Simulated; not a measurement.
# Charge state −1 of Li_i (6-fold void) in BaLiF3 (Pm-3m)

How does the lattice of BaLiF3 (Pm-3m) respond to Li_i (6-fold void) at charge −1, and which states lie at the filling edge? The model is a cell of 80 host atoms with 1 Li put in.

Program: an electronic-structure code. Level of theory: plane-wave PAW DFT, PBEsol; relaxation and single points of a defect supercell at fixed charge in a uniform background. Results are calculated unless marked as measured.

## Step 1: The starting structure

The cell holds 81 atoms: 16 Ba, 17 Li and 48 F. Its edges and angles: a = 11.197 Å, b = 11.197 Å, c = 11.197 Å, α = 60.0°, β = 60.0°, γ = 60.0°. It derives from BaLiF3 (space group Pm-3m). Nearest the centre at fractional (0.625, 0.375, 0.625): Li81 at 0.00 Å, F55 at 1.98 Å, F76 at 1.98 Å, F58 at 1.98 Å, Ba71 at 1.98 Å, F77 at 1.98 Å, Ba52 at 1.98 Å, Li14 at 2.80 Å. The cell carries charge −1.

Structure file:

```xyz
81
Lattice="0.0000 7.9172 7.9172 7.9172 0.0000 7.9172 7.9172 7.9172 0.0000" Properties=species:S:1:pos:R:3 pbc="T T T"
Ba    0.0000    0.0000    0.0000
Ba    3.9586    3.9586    3.9586
Li    1.9793    1.9793    1.9793
Li    5.9379    5.9379    5.9379
F     3.9586    1.9793    1.9793
F     0.0000    1.9793    1.9793
F     1.9793    1.9793    0.0000
F     1.9793    1.9793    3.9586
F     1.9793    0.0000    1.9793
F     1.9793    3.9586    1.9793
Ba    3.9586    3.9586    0.0000
Ba    7.9172    7.9172    3.9586
Li    5.9379    5.9379    1.9793
Li    9.8965    9.8965    5.9379
F     7.9172    5.9379    1.9793
F     3.9586    5.9379    1.9793
F     5.9379    5.9379    0.0000
F     5.9379    5.9379    3.9586
F     5.9379    3.9586    1.9793
F     5.9379    7.9172    1.9793
Ba    3.9586    0.0000    3.9586
Ba    7.9172    3.9586    7.9172
Li    5.9379    1.9793    5.9379
Li    9.8965    5.9379    9.8965
F     7.9172    1.9793    5.9379
F     3.9586    1.9793    5.9379
F     5.9379    1.9793    3.9586
F     5.9379    1.9793    7.9172
F     5.9379    0.0000    5.9379
F     5.9379    3.9586    5.9379
Ba    7.9172    3.9586    3.9586
Ba   11.8758    7.9172    7.9172
Li    9.8965    5.9379    5.9379
Li   13.8551    9.8965    9.8965
F    11.8758    5.9379    5.9379
F     7.9172    5.9379    5.9379
F     9.8965    5.9379    3.9586
F     9.8965    5.9379    7.9172
F     9.8965    3.9586    5.9379
F     9.8965    7.9172    5.9379
Ba    0.0000    3.9586    3.9586
Ba    3.9586    7.9172    7.9172
Li    1.9793    5.9379    5.9379
Li    5.9379    9.8965    9.8965
F     3.9586    5.9379    5.9379
F     0.0000    5.9379    5.9379
F     1.9793    5.9379    3.9586
F     1.9793    5.9379    7.9172
F     1.9793    3.9586    5.9379
F     1.9793    7.9172    5.9379
Ba    3.9586    7.9172    3.9586
Ba    7.9172   11.8758    7.9172
Li    5.9379    9.8965    5.9379
Li    9.8965   13.8551    9.8965
F     7.9172    9.8965    5.9379
F     3.9586    9.8965    5.9379
F     5.9379    9.8965    3.9586
F     5.9379    9.8965    7.9172
F     5.9379    7.9172    5.9379
F     5.9379   11.8758    5.9379
Ba    3.9586    3.9586    7.9172
Ba    7.9172    7.9172   11.8758
Li    5.9379    5.9379    9.8965
Li    9.8965    9.8965   13.8551
F     7.9172    5.9379    9.8965
F     3.9586    5.9379    9.8965
F     5.9379    5.9379    7.9172
F     5.9379    5.9379   11.8758
F     5.9379    3.9586    9.8965
F     5.9379    7.9172    9.8965
Ba    7.9172    7.9172    7.9172
Ba   11.8758   11.8758   11.8758
Li    9.8965    9.8965    9.8965
Li   13.8551   13.8551   13.8551
F    11.8758    9.8965    9.8965
F     7.9172    9.8965    9.8965
F     9.8965    9.8965    7.9172
F     9.8965    9.8965   11.8758
F     9.8965    7.9172    9.8965
F     9.8965   11.8758    9.8965
Li    7.9172    9.8965    7.9172
```

Known beforehand: the electronic dielectric constant, 2.69, and the static one, 15.66, from a response run on this crystal (DFPT, PBEsol) at that run's own cell.

The cell's shortest repeat is 11.2 Å.

## Step 2: Relaxation, PBEsol

Each atom starts 0.05 Å or so off its site in a random direction: a symmetric start keeps its symmetry, and would miss off-centre moves and Jahn–Teller distortions. Forces are taken at one point at (¼, ¼, ¼). The cell holds 1 electron more than the neutral one, with a uniform background that keeps it neutral on the whole.

qm1.relax/input.yaml reads:

```yaml
crystal:
  lattice:
    - [0.0, 3.95861044, 3.95861044]
    - [3.95861044, 0.0, 3.95861044]
    - [3.95861044, 3.95861044, 0.0]
  atoms:
    - { symbol: Ba, position: [0.0, 0.0, 0.0] }
    - { symbol: Ba, position: [0.5, 0.5, 0.5] }
    - { symbol: Li, position: [0.25, 0.25, 0.25] }
    - { symbol: Li, position: [0.75, 0.75, 0.75] }
    - { symbol: F, position: [0.0, 0.5, 0.5] }
    - { symbol: F, position: [0.5, 0.0, 0.0] }
    - { symbol: F, position: [0.0, 0.0, 0.5] }
    - { symbol: F, position: [0.5, 0.5, 0.0] }
    - { symbol: F, position: [0.0, 0.5, 0.0] }
    - { symbol: F, position: [0.5, 0.0, 0.5] }
  supercell: [2, 2, 2]
  defects: [{ interstitial: { symbol: Li, position: [0.625, 0.375, 0.625] } }]
total_charge: -1
basis:
  ecutwfc: 420
  xc_grid: 2
hamiltonian:
  xc: pbesol
kpoints:
  mp_grid: { grid: [1, 1, 1], shift: [0.25, 0.25, 0.25] }
scf:
  occupations: { method: fixed }
  max_iter: 100
output:
  forces: true
  charged_corrections: { epsilon: 2.69, static_epsilon: 15.66 }
relax:
  f_tol: 0.02
  max_steps: 80
  random_displacement: { amplitude: 0.05, seed: 6847 }
checkpoint:
  write: "../qm1.relax.run"
  compress: false
  write_wavefunctions: true
  write_every: 100000
```

Started as:

```console
> dft run input.yaml --threads 4 --pin off --max-ram 7536MiB --backend cpu --events-out ev --progress --plain --runs-dir out
```

Numbers of over 12 decimals in the logs are rounded to 6 here.

Output:

```text
[... repeated set-up lines and file paths are left out, and long positions are rounded to six places ...]
Engine: dft, x86_64-unknown-linux-gnu
Pseudopotentials: kind: paw
Pseudopotential: Ba, paw, valence charge 10, recommended cutoff 420 eV (normal), Ba.paw
Pseudopotential: Li, paw, valence charge 3, recommended cutoff 420 eV (normal), Li.paw
Pseudopotential: F, paw, valence charge 7, recommended cutoff 420 eV (normal), F.paw
Functional definition: PBEsol
  exchange = pbesol_x
  correlation = pbesol_c
Crystal: 81 atoms, lattice volume = 992.541 Å³
Basis set: ecut = 420 eV, 19579 PW (Γ), exchange–correlation on 150×150×150 points (8 copies of the dense FFT grid, shifted against one another)
Bands: 355, of which v1, the nominal top of the filled ones, is band 274 counted from 1 (273 counted from 0)
Symmetry: 1 space group operations
k-points: 1
Non-local potential: Ba, projectors of the file, l = 0: 3, l = 1: 2, l = 2: 2, l = 3: 2
Non-local potential: Li, projectors of the file, l = 0: 3, l = 1: 2, l = 2: 1
Non-local potential: F, projectors of the file, l = 0: 2, l = 1: 2, l = 2: 1
PAW form: soft (Blöchl's): semilocal exchange-correlation on the pseudo side does not see the compensation charge
PAW frozen core: Ba, regenerated for the run's functional, and the local potential with it (the file was generated under x = pbe(κ = 0.804, μ = 0.219515), c = pbe(β = 0.066725))
PAW frozen core: F, regenerated for the run's functional, and the local potential with it (the file was generated under x = pbe(κ = 0.804, μ = 0.219515), c = pbe(β = 0.066725))
PAW one-centre angular grid: Ba, 194 points (default); XC on 64 Gauss nodes
PAW one-centre angular grid: Li, 110 points (default); XC on 64 Gauss nodes
PAW one-centre angular grid: F, 110 points (default); XC on 64 Gauss nodes
Initial density: superposition of atomic densities (neutral atoms scaled as one to the charged cell's electrons: chi_scale 0, normalization atom), corrected by the library's trained network
Initial wavefunctions: pseudopotential atomic-orbital guess
Functional: x = pbesol(κ = 0.804, μ = 0.123457), c = pbesol(β = 0.046)
SCF iter   1: F=—  HF=-135803.876041 eV  |F-HF|=—  |Δ(HF+E_count)|=         —  Δρ=2.39e-2  dr2=4.13e0  ethr=1.77e-3  ⟨swp⟩=7.0  Hψ=1089  notcnv=0  defer=77
preconditioner: auto → Resta (q_TF=auto, 2.471 Å⁻¹)  ε∞=4.2  [insulator: Δε(μ)=0.080 eV  Ē_g=12.921 eV  n_scr=258 (ndim 8)  ℏωp=23.2 eV  f_vac=0.000  ε∞_Penn≈4.2]
SCF iter   2: F=—  HF=-135802.742059 eV  |F-HF|=—  |Δ(HF+E_count)|=    1.13e0  Δρ=5.41e-3  dr2=1.91e-1  ethr=7.54e-4  ⟨swp⟩=3.0  Hψ=568  notcnv=0  defer=79
SCF iter   3: F=—  HF=-135802.725039 eV  |F-HF|=—  |Δ(HF+E_count)|=   1.70e-2  Δρ=2.43e-3  dr2=7.85e-2  ethr=3.48e-5  ⟨swp⟩=4.0  Hψ=556  notcnv=0  defer=79
SCF iter   4: F=—  HF=-135802.720288 eV  |F-HF|=—  |Δ(HF+E_count)|=   4.75e-3  Δρ=7.97e-4  dr2=8.81e-3  ethr=1.43e-5  ⟨swp⟩=4.0  Hψ=475  notcnv=0  defer=79
SCF iter   5: F=—  HF=-135802.720805 eV  |F-HF|=—  |Δ(HF+E_count)|=   5.17e-4  Δρ=3.69e-4  dr2=9.95e-4  ethr=1.61e-6  ⟨swp⟩=2.0  Hψ=598  notcnv=0  defer=79
SCF iter   6: F=—  HF=-135802.720594 eV  |F-HF|=—  |Δ(HF+E_count)|=   2.11e-4  Δρ=5.98e-5  dr2=4.35e-5  ethr=1.82e-7  ⟨swp⟩=2.0  Hψ=519  notcnv=0  defer=79
SCF iter   7: F=-135802.720595 eV  HF=-135802.720596 eV  |F-HF|=9.06e-7  |Δ(HF+E_count)|=   1.99e-6  Δρ=1.63e-5  dr2=3.83e-6  ethr=1.82e-9  ⟨swp⟩=7.0  Hψ=1457  notcnv=0
SCF 1 converged in 7 iterations: F = -135802.720595 eV  dr2 = 3.83e-6
  greatest PAW one-centre occupation: 1.001 electrons in one spin orbital (limit 2), on the Li atom at site 80 (counted from 0), in its partial waves of l = 0
relax step   1: F+E_penalty+E_count = -135802.72059518 eV  Δ(F+E_penalty+E_count) = +0.000e0 eV  max|allowed force component| = 7.413e0 eV/Å  Δτ_max = 0.0000 Å  (7 SCF iters, dr2 threshold 1.00e-5 eV, accepted)
[... the SCF cycles and remarks between the steps are left out from here to the last step ...]
relax step   2: F+E_penalty+E_count = -135804.97956376 eV  Δ(F+E_penalty+E_count) = -2.259e0 eV  max|allowed force component| = 3.094e0 eV/Å  Δτ_max = 0.1980 Å  (9 SCF iters, dr2 threshold 1.00e-4 eV, accepted)
relax step   3: F+E_penalty+E_count = -135805.86105896 eV  Δ(F+E_penalty+E_count) = -8.815e-1 eV  max|allowed force component| = 4.455e-1 eV/Å  Δτ_max = 0.1983 Å  (6 SCF iters, dr2 threshold 1.00e-4 eV, accepted)
relax step   4: F+E_penalty+E_count = -135806.21804390 eV  Δ(F+E_penalty+E_count) = -3.570e-1 eV  max|allowed force component| = 2.218e-1 eV/Å  Δτ_max = 0.1401 Å  (6 SCF iters, dr2 threshold 1.24e-5 eV, accepted)
relax step   5: F+E_penalty+E_count = -135806.21182518 eV  Δ(F+E_penalty+E_count) = +6.219e-3 eV  max|allowed force component| = 1.036e-1 eV/Å  Δτ_max = 0.1686 Å  (7 SCF iters, dr2 threshold 3.07e-6 eV, rejected (line search))
relax step   6: F+E_penalty+E_count = -135806.23799616 eV  Δ(F+E_penalty+E_count) = -1.995e-2 eV  max|allowed force component| = 2.820e-2 eV/Å  Δτ_max = 0.0321 Å  (8 SCF iters, accepted)
SCF iter   1: F=—  HF=-135806.239537 eV  |F-HF|=—  |Δ(HF+E_count)|=         —  Δρ=6.53e-4  dr2=3.51e-3  ethr=3.02e-6  ⟨swp⟩=6.0  Hψ=702  notcnv=0  defer=79
SCF iter   2: F=—  HF=-135806.238767 eV  |F-HF|=—  |Δ(HF+E_count)|=   7.69e-4  Δρ=3.24e-4  dr2=8.23e-4  ethr=6.40e-7  ⟨swp⟩=2.0  Hψ=367  notcnv=0  defer=79
SCF iter   3: F=—  HF=-135806.238587 eV  |F-HF|=—  |Δ(HF+E_count)|=   1.80e-4  Δρ=4.88e-5  dr2=2.05e-5  ethr=1.50e-7  ⟨swp⟩=2.0  Hψ=471  notcnv=0  defer=77
SCF iter   4: F=—  HF=-135806.239447 eV  |F-HF|=—  |Δ(HF+E_count)|=   8.60e-4  Δρ=3.55e-5  dr2=7.75e-6  ethr=3.74e-9  ⟨swp⟩=2.0  Hψ=552  notcnv=0  defer=77
SCF iter   5: F=—  HF=-135806.239446 eV  |F-HF|=—  |Δ(HF+E_count)|=   1.56e-6  Δρ=6.94e-6  dr2=4.19e-7  ethr=1.41e-9  ⟨swp⟩=2.0  Hψ=519  notcnv=0  defer=77
SCF iter   6: F=-135806.239446 eV  HF=-135806.239446 eV  |F-HF|=1.69e-9  |Δ(HF+E_count)|=   9.10e-8  Δρ=1.93e-6  dr2=2.49e-8  ethr=1.82e-11  ⟨swp⟩=4.0  Hψ=1181  notcnv=0
SCF 7 converged in 6 iterations: F = -135806.239446 eV  dr2 = 2.49e-8
relax step   7: F+E_penalty+E_count = -135806.23944584 eV  Δ(F+E_penalty+E_count) = -1.450e-3 eV  max|allowed force component| = 1.091e-2 eV/Å  Δτ_max = 0.0091 Å  (6 SCF iters, accepted)
NSCF: frozen V_eff on 1 k-points
the band table was solved once a step of the walk had ended and its energy, with any forces and stress, was formed, with the checks that follow a solve (1603 applications of the Hamiltonian). They found nothing against the state; [...]
SCF converged after 6 iterations
Free energy (F): -135806.239446 eV
Harris-Foulkes:  -135806.239446 eV  (|F-HF|=1.69e-9)
Internal energy: -135806.239446 eV  (E = F + TS)
E sigma→0 (E₀):  -135806.239446 eV
Fermi energy:    11.855731 eV
--- Per-component energies (eV) ---
  E_band       = -2307.346853
  E_kinetic    = 13068.485214
  E_local      = -30235.821437  (includes V_loc(G=0)·N_el)
  E_nonlocal   = 3916.651057
  E_hartree    = 11129.720588
  E_xc         = -6694.119012
  E_vxc        = -7364.005898  (∫ρ·V_xc dr)
  E_paw        = -91878.669808  (= ΣΔE_a)
  E_vpaw       = -3952.199946  (= ΣTr[D̂ρ^β])
  E_aug_tail   = 0.098486  (compensation charges beyond the density's cutoff)
  E_ewald      = -35117.044711
  E_core_change = 4.460177  (= ΣΔE_core)
  E_smearing   = -0.000000  (= −TS)
  E_closure    = -0.000000  (closes the sum)
  E_deformation_potential = -18.479546  (in the stress; not in F)
  Σ components = -135806.239446   (vs F -135806.239446, Δ=0.00e0)
--- Forces (eV/Å), atoms counted from 1 ---
  atom   1  Ba    -0.00173891    -0.00274524    -0.00130210
  atom   2  Ba     0.00278209     0.00043082    -0.00143047
  [... 11 atoms left out ...]
  atom  14  Li    -0.00172776    -0.00104444     0.00215848
  [... 29 atoms left out ...]
  atom  44  Li     0.00180764     0.00058835    -0.00143193
  [... 7 atoms left out ...]
  atom  52  Ba    -0.00639074     0.00421708     0.00330481
  [... 2 atoms left out ...]
  atom  55  F      0.00005096     0.00147944    -0.00500886
  [... 2 atoms left out ...]
  atom  58  F      0.00090231     0.00101793    -0.00080040
  [... 12 atoms left out ...]
  atom  71  Ba    -0.00057982    -0.00280946     0.00678457
  [... 1 atom left out ...]
  atom  73  Li    -0.00180185    -0.00117382    -0.00155366
  [... 2 atoms left out ...]
  atom  76  F     -0.00002429     0.00022525    -0.00285460
  atom  77  F      0.00410931     0.00184482    -0.00049476
  [... 3 atoms left out ...]
  atom  81  Li    -0.00350434     0.00014880     0.00414771
  max |Σ_I F_I| component: 2.31e-5 eV/Å
--- Charged-cell corrections in eV (Makov–Payne, q = -1.000 e, ε = 15.660) ---
  F (periodic)     = -135806.239446  (uncorrected; the corrections below are reported, never added to it)
  E_corr1          = +0.133123  (monopole, q²α_M/2εL)
  F Makov-Payne    = -135806.106323  (F + E_corr1; no measured alignment; for a localised charge, not one spread in a band: unchecked)
  no potential alignment in this run, which stands beside a crystal: run the host's input off dft write-host-input, and read the two finished runs by dft place-levels (neither reads a slab, a wire or a sheet, whose cell leaves a vacuum)
--- Band table (eV) ---
  k-point 0: bands = ["-36.4488", "-35.0784", "-35.0776", "-35.0767", [... 347 left out ...] "16.5690", "16.5957", "16.5968", "16.6076"]
--- Relaxed structure (7 steps of the walk, 6 accepted, 0 SCFs on fresh bases) ---
  F+E_penalty+E_count = -135806.23944584 eV   max|allowed force component| = 1.091e-2 eV/Å
  atoms:
    - { symbol: Ba, position: [0.009704, -0.008895, 0.009592] }
    - { symbol: Ba, position: [0.249645, 0.250162, 0.249385] }
    [... 11 atoms left out ...]
    - { symbol: Li, position: [0.377855, 0.374969, 0.872064] }
    [... 29 atoms left out ...]
    - { symbol: Li, position: [0.872299, 0.374993, 0.377598] }
    [... 7 atoms left out ...]
    - { symbol: Ba, position: [0.784560, 0.217028, 0.784534] }
    [... 2 atoms left out ...]
    - { symbol: F, position: [0.504700, 0.259739, 0.740125] }
    [... 2 atoms left out ...]
    - { symbol: F, position: [0.740435, 0.259693, 0.504353] }
    [... 12 atoms left out ...]
    - { symbol: Ba, position: [0.465362, 0.532848, 0.465394] }
    [... 1 atom left out ...]
    - { symbol: Li, position: [0.625673, 0.621540, 0.625423] }
    [... 2 atoms left out ...]
    - { symbol: F, position: [0.745603, 0.490328, 0.509452] }
    - { symbol: F, position: [0.509742, 0.490287, 0.745213] }
    [... 3 atoms left out ...]
    - { symbol: Li, position: [0.625094, 0.375033, 0.624816] }
```

The job ended after 58 s (4 threads of Intel Xeon 6975P-C (Granite Rapids), shared host; peak memory 2.3 GiB; 3.5 min of CPU time).

Step by step:

```csv
step,energy less that of the first step (eV),largest force component (eV/Å)
1,0.0000,7.4128
2,-2.2590,3.0943
3,-3.1405,0.4455
4,-3.4974,0.2218
5,-3.4912,0.1036
6,-3.5174,0.0282
7,-3.5189,0.0109
```

Relaxation step 5 was tried and not accepted.

The atoms that moved most (Å, from the sites as typed, ahead of the random displacement):

```csv
atom,dx,dy,dz,length
Ba71,-0.013,-0.548,-0.014,0.548
Ba52,0.014,0.548,0.012,0.548
Ba1,0.007,0.153,0.006,0.154
Ba22,-0.007,-0.153,-0.006,0.153
F46,0.003,0.143,-0.043,0.149
F38,0.044,-0.142,-0.003,0.149
F17,-0.043,0.142,0.003,0.149
F65,-0.003,-0.142,0.043,0.148
```

The largest force component ends at 0.0109 eV/Å, within the tolerance of 0.02 eV/Å. The energy fell by 3.52 eV, counted from the randomly displaced start.

Neighbours of Li81 at the end:

```csv
atom,distance (Å)
F77,1.866
F55,1.866
F58,1.867
F76,1.867
Ba71,2.527
Ba52,2.527
Li73,2.767
Li53,2.768
Li44,2.768
Li14,2.768
```

(Continued in part 2 of 2.)

[Logs are printed without paths, hosts, clocks, repeated set-up lines and the standing remarks that a program may print on its own settings, such as how far it seeks lower states.]

[Hosts, paths, dates, database ids (printed as entryN), source tags and the programs' standing remarks are cut or masked in the printed files.]

[A defect's name tells the site on which it was built; relaxed atoms can leave that site.]

[For some hosts the program warned that the k-mesh of the response run may be too coarse for force constants and the static dielectric constant; such warnings are not shown here.]
